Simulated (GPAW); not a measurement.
**CdSe: plasmons and their dispersion**

Aim: the loss function of CdSe against energy and momentum transfer, as electron energy-loss or inelastic X-ray scattering sees it.

Calculated with GPAW 26.7.0; DFT, PBE, plane-wave PAW (GPAW data sets), scalar-relativistic, RPA, finite momentum transfer.

Report form: the programs' logs are mostly left out.

## 1. The starting structure

Symmetry: F-43m, No. 216, cubic system. Conventional cell: a = 6.141 Å, b = 6.141 Å, c = 6.141 Å, α = 90.00°, β = 90.00°, γ = 90.00°. Nearest to Cd lie 4 Se at 2.66 Å. Se has 4 Cd at 2.66 Å nearest. Farther neighbours and most contacts between anions are not listed.

## 2. Ground state

The self-consistent density comes first; it also tells whether there is a gap, which decides the occupations and the need for a Drude term.

This step: DFT, PBE, plane-wave PAW (GPAW data sets), scalar-relativistic, ground state (GPAW 26.7.0).

File gs.py:

```python
from ase import Atoms
from ase.dft.bandgap import bandgap
from gpaw import GPAW, PW, FermiDirac

atoms = Atoms(['Cd', 'Se'],
              cell=[[0.000000000000, 3.070271198600, 3.070271198600],
                    [3.070271198600, 0.000000000000, 3.070271198600],
                    [3.070271198600, 3.070271198600, 0.000000000000]],
              scaled_positions=[[0.000000000000, 0.000000000000, 0.000000000000],
                                [0.250000000000, 0.250000000000, 0.250000000000]],
              pbc=[True, True, True])
atoms.calc = GPAW(mode=PW(500), xc='PBE', kpts={'size': (6, 6, 6), 'gamma': True},
                  occupations=FermiDirac(0.05), maxiter=150, txt='gs.txt')
print('energy (eV)', atoms.get_potential_energy())
print('Fermi level (eV)', atoms.calc.get_fermi_level())
print('valence electrons', atoms.calc.get_number_of_electrons())
print('gap (eV)', bandgap(atoms.calc, output=None)[0])
print('direct gap (eV)', bandgap(atoms.calc, direct=True, output=None)[0])
atoms.calc.write('gs.gpw')
```

On the command line:

```console
$ OMP_NUM_THREADS=1 python gs.py
```

The job ended after 5.4 s (1 thread of Intel Xeon Platinum 8488C (Sapphire Rapids), shared host; peak memory 0.15 GiB).

Numbers from this step:

* energy: -5.676 eV
* Fermi energy: 3.638 eV
* gap on the k-mesh: 0.5430 eV
* direct gap on the mesh: 0.5430 eV
* electrons: 18

There is a gap, 0.54 eV on this mesh (points off the mesh can give less).

## 3. Bands for the response

At the fixed density, many empty bands are solved on the mesh of the response, since the spectrum sums over them.

This step: DFT, PBE, plane-wave PAW (GPAW data sets), scalar-relativistic, bands at fixed density (GPAW 26.7.0).

File nscf.py:

```python
from ase.dft.bandgap import bandgap
from gpaw import GPAW, FermiDirac

calc = GPAW('gs.gpw').fixed_density(kpts={'size': (10, 10, 10), 'gamma': True}, nbands=43, convergence={'bands': 37},
                                    occupations=FermiDirac(0.001), txt='nscf.txt')
print('gap (eV)', bandgap(calc, output=None)[0])
print('direct gap (eV)', bandgap(calc, direct=True, output=None)[0])
print('top band over the Fermi level (eV)', min(calc.get_eigenvalues(kpt=k)[36] for k in range(len(calc.get_ibz_k_points()))) - calc.get_fermi_level())
calc.write('full.gpw', mode='all')
```

On the command line:

```console
$ OMP_NUM_THREADS=1 python nscf.py
```

It took 62 s on 1 thread; peak memory 0.21 GiB.

## 4. Loss at finite momentum

The inverse dielectric function at finite momentum is what electrons and inelastic X-rays measure.

This step: DFT, PBE, plane-wave PAW (GPAW data sets), scalar-relativistic, RPA, finite momentum transfer (GPAW 26.7.0).

File eels.py:

```python
import numpy as np
from gpaw.response.df import DielectricFunction

df = DielectricFunction('full.gpw', frequencies={'type': 'nonlinear', 'domega0': 0.03, 'omega2': 8},
                        ecut=50,
                        eta=0.15,
                        nbands=37,
                        txt='df.txt')
for i, q_c in enumerate([[0.1000000000, 0.0000000000, 0.0000000000], [0.2000000000, 0.0000000000, 0.0000000000], [0.3000000000, 0.0000000000, 0.0000000000], [0.4000000000, 0.0000000000, 0.0000000000]]):
    df.get_eels_spectrum(xc='RPA', q_c=np.array(q_c), filename=f'eels_{i}.csv')
```

On the command line:

```console
$ OMP_NUM_THREADS=1 python eels.py
```

It took 87 s on 1 thread; peak memory 0.3 GiB.

Numbers from this step:

| Property | Result |
| --- | --- |
| centre of weight of the strongest loss peak in the window | 15.19 eV |

The loss function −Im 1/ε(q,E) has structure finer than the step of the table below, so its rows give means over 1 eV, whole bins alone (the curve runs from 0 to 30.9 eV). Peaks (eV: height): q = 0.18 Å⁻¹ 12.8: 1.27, 15.2: 1.39, 17.2: 1.15, 21.1: 0.832; q = 0.35 Å⁻¹ 12.6: 1.13, 15.3: 1.23, 20.8: 0.845; q = 0.53 Å⁻¹ 12.1: 1.02, 17.7: 1.15; q = 0.71 Å⁻¹ 12.0: 0.807, 16.4: 1.09, 17.8: 1.18.

The momentum lies along (-0.58, 0.58, 0.58); shown as far as the bands summed reach, 31 eV; sum at mesh points, not converged in k. Loss function −Im 1/ε(q,E) against energy loss; means over each step:

| energy loss (eV) | q = 0.18 Å⁻¹ | q = 0.35 Å⁻¹ | q = 0.53 Å⁻¹ | q = 0.71 Å⁻¹ |
| --- | --- | --- | --- | --- |
| 1 | 0.0105 | 0.00302 | 0.00183 | 0.00135 |
| 2 | 0.0408 | 0.0200 | 0.00779 | 0.00445 |
| 3 | 0.0604 | 0.0461 | 0.0222 | 0.0111 |
| 4 | 0.111 | 0.0897 | 0.0582 | 0.0310 |
| 5 | 0.116 | 0.125 | 0.117 | 0.0809 |
| 6 | 0.190 | 0.164 | 0.149 | 0.148 |
| 7 | 0.198 | 0.201 | 0.196 | 0.166 |
| 8 | 0.234 | 0.223 | 0.203 | 0.203 |
| 9 | 0.423 | 0.384 | 0.331 | 0.264 |
| 10 | 0.651 | 0.616 | 0.519 | 0.398 |
| 11 | 0.747 | 0.651 | 0.590 | 0.553 |
| 12 | 0.994 | 0.947 | 0.863 | 0.703 |
| 13 | 1.20 | 1.07 | 0.869 | 0.671 |
| 14 | 1.05 | 0.946 | 0.778 | 0.621 |
| 15 | 1.30 | 1.17 | 0.996 | 0.801 |
| 16 | 1.14 | 1.14 | 1.10 | 0.997 |
| 17 | 1.04 | 1.06 | 1.06 | 1.00 |
| 18 | 0.957 | 0.997 | 1.07 | 1.09 |
| 19 | 0.711 | 0.777 | 0.836 | 0.865 |
| 20 | 0.748 | 0.738 | 0.752 | 0.792 |
| 21 | 0.809 | 0.819 | 0.822 | 0.807 |
| 22 | 0.690 | 0.709 | 0.734 | 0.767 |
| 23 | 0.636 | 0.666 | 0.684 | 0.705 |
| 24 | 0.652 | 0.663 | 0.666 | 0.679 |
| 25 | 0.595 | 0.580 | 0.590 | 0.624 |
| 26 | 0.498 | 0.481 | 0.485 | 0.504 |
| 27 | 0.442 | 0.430 | 0.431 | 0.444 |
| 28 | 0.457 | 0.444 | 0.444 | 0.457 |
| 29 | 0.459 | 0.445 | 0.434 | 0.431 |
| 30 | 0.451 | 0.447 | 0.434 | 0.423 |

## 5. Outcome

```json
{
  "centre of weight of the strongest loss peak in the window (loss at finite momentum, q = 0.18 per Å)": "15.2 eV"
}
```

What this shows: At q = 0.18 Å⁻¹ the loss function has distinct maxima near 12.7 eV, 13.3 eV, 15.3 eV and 17.2 eV. Loss at finite momentum: the centre of weight of the main loss peak, taken over the points above half height, moves from 15.2 eV at q = 0.18 Å⁻¹ to 18.1 eV at 0.71 Å⁻¹. Heights and fine structure depend on the k-mesh and the broadening typed. The window ends at 31 eV, and stronger loss can lie above it. Excitons are missing, and the PBE gap sets the onset of loss too low as a rule.

[Machine, clock and banner lines and Python warnings are left out of the logs.]

[Logs are printed without paths, hosts, clocks, repeated set-up lines and the standing remarks that a program may print on its own settings, such as how far it seeks lower states.]

[Hosts, paths, dates, database ids (printed as entryN), source tags and the programs' standing remarks are cut or masked in the printed files.]
